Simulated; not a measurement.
# TePb: band edges, effective masses and transport, part 2 of 3

Wanted: the gap, valleys, effective masses and constant-relaxation-time transport of TePb.

DFT LDA, scalar-relativistic, plane waves, PAW.

So far, gap on the ground-state mesh (eV): step 2 (a first look on a coarse mesh) 0.651; step 3 (relaxing the structure, k-mesh 8×8×8) 0.572; step 4 (relaxation, k-mesh 10×10×10) 0.568; step 5 (tighter thresholds) 0.570. The relaxed cell has a = 6.380 Å (conventional setting).

## (6) Band mesh and path

Transport needs the bands over the whole zone. They are solved at fixed density on 14×14×14 points, with empty bands.

Contents of input.yaml:

```yaml
crystal:
  lattice:
    - [0.0, 3.1899264535, 3.1899264535]
    - [3.1899264535, 0.0, 3.1899264535]
    - [3.1899264535, 3.1899264535, 0.0]
  atoms:
    - { symbol: Te, position: [0.5, 0.5, 0.5] }
    - { symbol: Pb, position: [0.0, 0.0, 0.0] }
kpoints:
  mp_grid: { grid: [10, 10, 10] }
  band_path:
    path:
      - [[0.0, 0.0, 0.0], [0.5, 0.0, 0.5], [0.5, 0.25, 0.75], [0.375, 0.375, 0.75], [0.0, 0.0, 0.0], [0.5, 0.5, 0.5], [0.625, 0.25, 0.625], [0.5, 0.25, 0.75], [0.5, 0.5, 0.5], [0.375, 0.375, 0.75]]
      - [[0.625, 0.25, 0.625], [0.5, 0.0, 0.5]]
    npoints: 8
hamiltonian:
  xc: lda
scf:
  occupations: { method: gaussian, width: 0.01 }
  n_extra_bands: 8
output:
  eigenvalues: true
  boltztrap: { nscf_kmesh: [14, 14, 14] }
checkpoint:
  read: start.run
  write: ck
  compress: false
  write_wavefunctions: false
  write_every: 100000
```

Launch:

```sh
> dft run input.yaml --threads 16 --pin off --max-ram 61440MiB --backend cuda --events-out ev --progress --plain --runs-dir out
```

Numbers of over 12 decimals in the logs are rounded to 6 here.

Log:

```text
[...]
GPU FFT provider: cuFFT
GPU libraries: cuBLAS 13.8.1, cuFFT 12.4.0, cuSOLVER 12.3.2
[...]
Crystal: 2 atoms, lattice volume = 64.919 Å³
Basis set: ecut = 420 eV, 1243 PW (Γ)
Bands: 23, of which v1, the nominal top of the filled ones, is band 15 counted from 1 (14 counted from 0)
Symmetry: 48 space group operations
[...]
k-points: 47 of 1000
[...]
GPU buffer pool allocated for 32768 grid points (all kernels)
[...]
SCF iter   6: F=-18430.269318 eV  HF=-18430.269318 eV  |F-HF|=0.00e0  |Δ(HF+E_count)|=    0.00e0  Δρ=4.54e-9  dr2=4.65e-15  ethr=1.00e-12  ⟨swp⟩=1.2  Hψ=3050  notcnv=0
SCF 1 converged in 6 iterations: F = -18430.269318 eV  dr2 = 4.65e-15
[...]
NSCF: frozen V_eff on 82 k-points, pencils in batches of 32, up to order 104
[...]
SCF converged after 6 iterations
Free energy (F): -18430.269318 eV
[...]
Internal energy: -18430.269318 eV  (E = F + TS)
E sigma→0 (E₀):  -18430.269318 eV
Fermi energy:    9.259493 eV
[...]
--- Band table (eV; the first three rows and the last of 47) ---
  k-point 0: bands = [... 11 lower, 3.3394, 7.4988, 7.4988, 7.4988, 13.0171, 13.0171, 13.0171, 14.7436, ... 4 higher]
  k-point 1: bands = [... 11 lower, 3.0215, 7.5263, 7.5263, 7.6847, 12.4542, 12.5970, 12.5970, 14.5588, ... 4 higher]
  k-point 2: bands = [... 11 lower, 2.2573, 7.6116, 7.6116, 8.0681, 11.4717, 11.7655, 11.7655, 14.6118, ... 4 higher]
  k-point 46: bands = [... 11 lower, 0.8317, 4.6701, 5.1992, 8.1248, 11.0727, 13.5846, 14.7079, 15.3438, ... 4 higher]
```

The job ended after 1.6 s (1 × NVIDIA GB200 with 16 threads of Arm Neoverse V2, shared host; peak memory 1.1 GiB).

The electronic bands at the labelled points (eV, zero at the Fermi level of the run; v1 is the highest filled band, c1 the lowest empty one):

| point | v3 | v2 | v1 | c1 | c2 | c3 | c4 |
| --- | --- | --- | --- | --- | --- | --- | --- |
| Γ | -1.76 | -1.76 | -1.76 | 3.76 | 3.76 | 3.76 | 5.48 |
| halfway | -2.62 | -2.62 | -1.83 | 2.30 | 3.63 | 4.21 | 4.21 |
| X | -5.09 | -3.30 | -3.30 | 2.85 | 5.25 | 5.25 | 6.54 |
| halfway | -4.88 | -3.65 | -2.29 | 3.39 | 3.50 | 5.56 | 6.08 |
| W | -4.34 | -4.34 | -0.68 | 1.27 | 4.91 | 4.91 | 6.61 |
| halfway | -4.60 | -3.72 | -1.41 | 2.06 | 4.22 | 5.51 | 5.57 |
| K | -4.68 | -2.77 | -2.53 | 3.27 | 3.50 | 4.78 | 5.72 |
| halfway | -2.95 | -1.12 | -0.44 | 0.92 | 1.23 | 3.91 | 5.78 |
| Γ | -1.76 | -1.76 | -1.76 | 3.76 | 3.76 | 3.76 | 5.48 |
| halfway | -1.58 | -1.58 | -1.00 | 1.74 | 2.08 | 2.08 | 5.58 |
| L | -1.26 | -1.26 | -0.28 | 0.28 | 0.84 | 0.84 | 8.07 |
| halfway | -3.25 | -2.00 | -1.59 | 1.78 | 1.96 | 3.58 | 6.44 |
| U | -4.68 | -2.77 | -2.53 | 3.27 | 3.50 | 4.78 | 5.72 |
| halfway | -4.60 | -3.72 | -1.41 | 2.06 | 4.22 | 5.51 | 5.57 |
| W | -4.34 | -4.34 | -0.68 | 1.27 | 4.91 | 4.91 | 6.61 |
| halfway | -3.27 | -3.04 | -0.79 | 0.91 | 3.27 | 3.77 | 6.50 |
| L | -1.26 | -1.26 | -0.28 | 0.28 | 0.84 | 0.84 | 8.07 |
| halfway | -3.25 | -2.00 | -1.59 | 1.78 | 1.96 | 3.58 | 6.44 |
| K | -4.68 | -2.77 | -2.53 | 3.27 | 3.50 | 4.78 | 5.72 |
| jump to U | -4.68 | -2.77 | -2.53 | 3.27 | 3.50 | 4.78 | 5.72 |
| halfway | -4.98 | -3.16 | -3.07 | 3.17 | 4.67 | 4.80 | 6.31 |
| X | -5.09 | -3.30 | -3.30 | 2.85 | 5.25 | 5.25 | 6.54 |

The electronic bands as a text plot (rows in eV, shown from -5.1 to 4.1 only):

```
    3.9 |++++      ++   +    ++++++             +   ++
    3.5 |    ++          +       + +        +  +           +  +
    3.1 | +   ++   +     +       +  +         ++     ++      + +
    2.7 |       +++ +   + +     +    +                    + +   +
    2.4 |    +            +     +    +       +  +     +
    2.0 |  +           +   +          +    ++              +
    1.6 |            +     +  ++      ++         +        +
    1.2 |   +         +     ++         ++ ++      +++  + ++
    0.8 |                    +          ++++         +++++
    0.4 |                                ++            +++
    0.1 |
   -0.3 |                    *           *              *
   -0.7 |  **        **     * **       ** *       ****** *
   -1.1 |                    ****    **    *     *      * *
   -1.5 | *            *   **   **  * *******          * * *
   -1.8 |**  *      *   * **     *****      **  *         **
   -2.2 |  **             *     *          * **             **
   -2.6 |    *     *     *    **              **      *   * **
   -3.0 |     **             *                       *        **
   -3.4 |       ****    *   *               *   *    *     *    *
   -3.8 |           *  *   *                 *      *
   -4.1 |      *     **                          * *        *
   -4.5 |            ******                   *****          *
   -4.9 |       *****                                         ***
         Γ       X    W  K        Γ      L     U  W     L   K|U X
```

The path shows a direct gap of 0.57 eV (valence top at L, conduction bottom at L).

## (7) Search between mesh points

An extremum need not lie on a mesh point. Small steps around each candidate give slope and curvature, and a Newton step moves towards the true extremum.

input.yaml, the sections that differ from step 6:

```yaml
kpoints:
  mp_grid: { grid: [10, 10, 10] }
output:
  eigenvalues: true
  eigenstates:
    kpoints:
      - [0.0, 0.142857143, -0.214285714]
      - [0.0, 0.173786622, -0.183356236]
      - [0.030929479, 0.142857143, -0.183356236]
      - [0.030929479, 0.173786622, -0.214285714]
      - [0.021870444, 0.164727587, -0.170544826]
      - [-0.021870444, 0.164727587, -0.214285714]
      - [0.021870444, 0.186598031, -0.19241527]
      - [-0.021870444, 0.142857143, -0.19241527]
      - [0.043740888, 0.164727587, -0.19241527]
      - [0.0, 0.120986699, -0.19241527]
      - [0.0, 0.111927664, -0.245215193]
      - [-0.030929479, 0.142857143, -0.245215193]
      - [-0.030929479, 0.111927664, -0.214285714]
      - [-0.021870444, 0.120986699, -0.258026603]
      - [0.021870444, 0.120986699, -0.214285714]
      - [-0.021870444, 0.099116255, -0.236156158]
      - [0.021870444, 0.142857143, -0.236156158]
      - [-0.043740888, 0.120986699, -0.236156158]
      - [0.0, 0.164727587, -0.236156158]
# crystal, hamiltonian, scf, checkpoint: as in step 6
```

Log:

```text
[...]
GPU FFT provider: cuFFT
GPU libraries: cuBLAS 13.8.1, cuFFT 12.4.0, cuSOLVER 12.3.2
[...]
Crystal: 2 atoms, lattice volume = 64.919 Å³
Basis set: ecut = 420 eV, 1243 PW (Γ)
Bands: 23, of which v1, the nominal top of the filled ones, is band 15 counted from 1 (14 counted from 0)
Symmetry: 48 space group operations
[...]
k-points: 47 of 1000
[...]
GPU buffer pool allocated for 32768 grid points (all kernels)
[...]
SCF iter   6: F=-18430.269318 eV  HF=-18430.269318 eV  |F-HF|=0.00e0  |Δ(HF+E_count)|=    0.00e0  Δρ=4.54e-9  dr2=4.65e-15  ethr=1.00e-12  ⟨swp⟩=1.2  Hψ=3050  notcnv=0
SCF 1 converged in 6 iterations: F = -18430.269318 eV  dr2 = 4.65e-15
[...]
SCF converged after 6 iterations
Free energy (F): -18430.269318 eV
[...]
Internal energy: -18430.269318 eV  (E = F + TS)
E sigma→0 (E₀):  -18430.269318 eV
Fermi energy:    9.259493 eV
[...]
--- Band table (eV; the first three rows and the last of 47) ---
  k-point 0: bands = [... 11 lower, 3.3394, 7.4988, 7.4988, 7.4988, 13.0171, 13.0171, 13.0171, 14.7436, ... 4 higher]
  k-point 1: bands = [... 11 lower, 3.0215, 7.5263, 7.5263, 7.6847, 12.4542, 12.5970, 12.5970, 14.5588, ... 4 higher]
  k-point 2: bands = [... 11 lower, 2.2573, 7.6116, 7.6116, 8.0681, 11.4717, 11.7655, 11.7655, 14.6118, ... 4 higher]
  k-point 46: bands = [... 11 lower, 0.8317, 4.6701, 5.1992, 8.1248, 11.0727, 13.5846, 14.7079, 15.3438, ... 4 higher]
```

The job ended after 1.8 s (1 × NVIDIA GB200 with 16 threads; peak memory 1.1 GiB).

## (8) Search between mesh points

input.yaml, the sections that differ from step 7:

```yaml
output:
  eigenvalues: true
  eigenstates:
    kpoints:
      - [0.0, 0.170884829, -0.195784806]
      - [0.0, 0.181194656, -0.18547498]
      - [0.010309826, 0.170884829, -0.18547498]
      - [0.010309826, 0.181194656, -0.195784806]
      - [0.007290148, 0.178174977, -0.18120451]
      - [-0.007290148, 0.178174977, -0.195784806]
      - [0.007290148, 0.185465125, -0.188494658]
      - [-0.007290148, 0.170884829, -0.188494658]
      - [0.014580296, 0.178174977, -0.188494658]
      - [0.0, 0.163594681, -0.188494658]
      - [0.0, 0.160575003, -0.206094632]
      - [-0.010309826, 0.170884829, -0.206094632]
      - [-0.010309826, 0.160575003, -0.195784806]
      - [-0.007290148, 0.163594681, -0.210365102]
      - [0.007290148, 0.163594681, -0.195784806]
      - [-0.007290148, 0.156304533, -0.203074954]
      - [0.007290148, 0.170884829, -0.203074954]
      - [-0.014580296, 0.163594681, -0.203074954]
      - [0.0, 0.178174977, -0.203074954]
# crystal, kpoints, hamiltonian, scf, checkpoint: as in step 7
```

Log:

```text
[...]
GPU FFT provider: cuFFT
GPU libraries: cuBLAS 13.8.1, cuFFT 12.4.0, cuSOLVER 12.3.2
[...]
Crystal: 2 atoms, lattice volume = 64.919 Å³
Basis set: ecut = 420 eV, 1243 PW (Γ)
Bands: 23, of which v1, the nominal top of the filled ones, is band 15 counted from 1 (14 counted from 0)
Symmetry: 48 space group operations
[...]
k-points: 47 of 1000
[...]
--- Band table (eV; the first three rows and the last of 47) ---
  k-point 0: bands = [... 11 lower, 3.3394, 7.4988, 7.4988, 7.4988, 13.0171, 13.0171, 13.0171, 14.7436, ... 4 higher]
  k-point 1: bands = [... 11 lower, 3.0215, 7.5263, 7.5263, 7.6847, 12.4542, 12.5970, 12.5970, 14.5588, ... 4 higher]
  k-point 2: bands = [... 11 lower, 2.2573, 7.6116, 7.6116, 8.0681, 11.4717, 11.7655, 11.7655, 14.6118, ... 4 higher]
  k-point 46: bands = [... 11 lower, 0.8317, 4.6701, 5.1992, 8.1248, 11.0727, 13.5846, 14.7079, 15.3438, ... 4 higher]
[key lines of the parts left out:]
SCF converged after 6 iterations
Free energy (F): -18430.269318 eV
Fermi energy:    9.259493 eV
```

Wall time 1.5 s (1 × NVIDIA GB200 with 16 threads); peak memory 1.1 GiB; 2.3 s of CPU time.

## (9) Curvature at the band edges

The curvature is taken from levels at small steps around each extremum, in 13 directions and at two step lengths.

input.yaml, the sections that differ from step 8:

```yaml
output:
  eigenvalues: true
  eigenstates:
    kpoints:
      - [0.0, 0.0, -0.5]
      - [0.0, 0.004061541, -0.495938459]
      - [0.004061541, 0.0, -0.495938459]
      - [0.004061541, 0.004061541, -0.5]
      - [0.002871943, 0.002871943, -0.494256114]
      - [-0.002871943, 0.002871943, -0.5]
      - [0.002871943, 0.005743886, -0.497128057]
      - [-0.002871943, 0.0, -0.497128057]
      [... 151 more points cut here ...]
# crystal, kpoints, hamiltonian, scf, checkpoint: as in step 8
```

Log:

```text
[...]
GPU FFT provider: cuFFT
GPU libraries: cuBLAS 13.8.1, cuFFT 12.4.0, cuSOLVER 12.3.2
[...]
Crystal: 2 atoms, lattice volume = 64.919 Å³
Basis set: ecut = 420 eV, 1243 PW (Γ)
Bands: 23, of which v1, the nominal top of the filled ones, is band 15 counted from 1 (14 counted from 0)
Symmetry: 48 space group operations
[...]
k-points: 47 of 1000
[...]
GPU buffer pool allocated for 32768 grid points (all kernels)
[...]
SCF iter   6: F=-18430.269318 eV  HF=-18430.269318 eV  |F-HF|=0.00e0  |Δ(HF+E_count)|=    0.00e0  Δρ=4.54e-9  dr2=4.65e-15  ethr=1.00e-12  ⟨swp⟩=1.2  Hψ=3050  notcnv=0
SCF 1 converged in 6 iterations: F = -18430.269318 eV  dr2 = 4.65e-15
[...]
SCF converged after 6 iterations
Free energy (F): -18430.269318 eV
[...]
Internal energy: -18430.269318 eV  (E = F + TS)
E sigma→0 (E₀):  -18430.269318 eV
Fermi energy:    9.259493 eV
[...]
--- Band table (eV; the first three rows and the last of 47) ---
  k-point 0: bands = [... 11 lower, 3.3394, 7.4988, 7.4988, 7.4988, 13.0171, 13.0171, 13.0171, 14.7436, ... 4 higher]
  k-point 1: bands = [... 11 lower, 3.0215, 7.5263, 7.5263, 7.6847, 12.4542, 12.5970, 12.5970, 14.5588, ... 4 higher]
  k-point 2: bands = [... 11 lower, 2.2573, 7.6116, 7.6116, 8.0681, 11.4717, 11.7655, 11.7655, 14.6118, ... 4 higher]
  k-point 46: bands = [... 11 lower, 0.8317, 4.6701, 5.1992, 8.1248, 11.0727, 13.5846, 14.7079, 15.3438, ... 4 higher]
```

Elapsed: 2.4 s, on 1 × NVIDIA GB200 with 16 threads; peak memory 1.1 GiB.

This step gave:

```
gap                             : 0.5696 eV
least direct gap at the extrema : 0.5696 eV
```

Principal masses from central differences at 0.008 and 0.03 1/Å; none where several bands meet, where no mass tensor could be fitted or where the gap at the point is too small for a parabola. Band extrema:

| band | point | k1 | k2 | k3 | valleys in the zone | degeneracy | E - E_VBM (eV) | direct gap there (eV) | m1 (m_e) | m2 (m_e) | m3 (m_e) | DOS mass of one valley (m_e) | conductivity mass (m_e) | non-parabolicity (1/eV) |
| --- | --- | --- | --- | --- | --- | --- | --- | --- | --- | --- | --- | --- | --- | --- |
| conduction | (0,0,-0.5) | 0 | 0 | -0.5 | 4 | 1 | 0.5696 | 0.5696 | 0.0936 | 0.0936 | 0.239 | 0.128 | 0.117 | 1.8 |
| valence | (0,0,-0.5) | 0 | 0 | -0.5 | 4 | 1 | 0 | 0.5696 | 0.0643 | 0.0643 | 0.337 | 0.112 | 0.088 | 1.7 |
| valence | (0,0.18,-0.19) | 0 | 0.1829 | -0.1903 | 12 | 1 | -0.1532 | 1.357 | 0.07 | 0.16 | 3.23 | 0.331 | 0.144 | 1.2 |

Cartesian directions of the cell. Directional masses, by row:

| band | point | branch from the edge | offset from the edge (eV) | m along 100 (m_e) | m along 010 (m_e) | m along 001 (m_e) | m along 110 (m_e) | m along 101 (m_e) | m along 011 (m_e) | m along 111 (m_e) |
| --- | --- | --- | --- | --- | --- | --- | --- | --- | --- | --- |
| conduction | (0,0,-0.5) | 1 | 0 | 0.118 | 0.118 | 0.118 | 0.157 | 0.0935 | 0.0935 | 0.1 |
| valence | (0,0,-0.5) | 1 | 0 | 0.0882 | 0.0882 | 0.0882 | 0.139 | 0.0643 | 0.0643 | 0.0705 |
| valence | (0,0.18,-0.19) | 1 | 0 | 3.27 | 0.0976 | 0.0976 | 0.191 | 0.187 | 0.0699 | 0.104 |

The refined gap is 0.570 eV, within a few meV of the value on the ground-state mesh. Spin–orbit coupling is left out, and with these heavy atoms it can move the edges and change the masses.

(Continued in part 3 of 3.)

[Launcher and loader lines and one remark on files are left out of these logs.]

[Logs are printed without paths, hosts, clocks, repeated set-up lines and the standing remarks that a program may print on its own settings, such as how far it seeks lower states.]

[Hosts, paths, dates, database ids (printed as entryN), source tags and the programs' standing remarks are cut or masked in the printed files.]
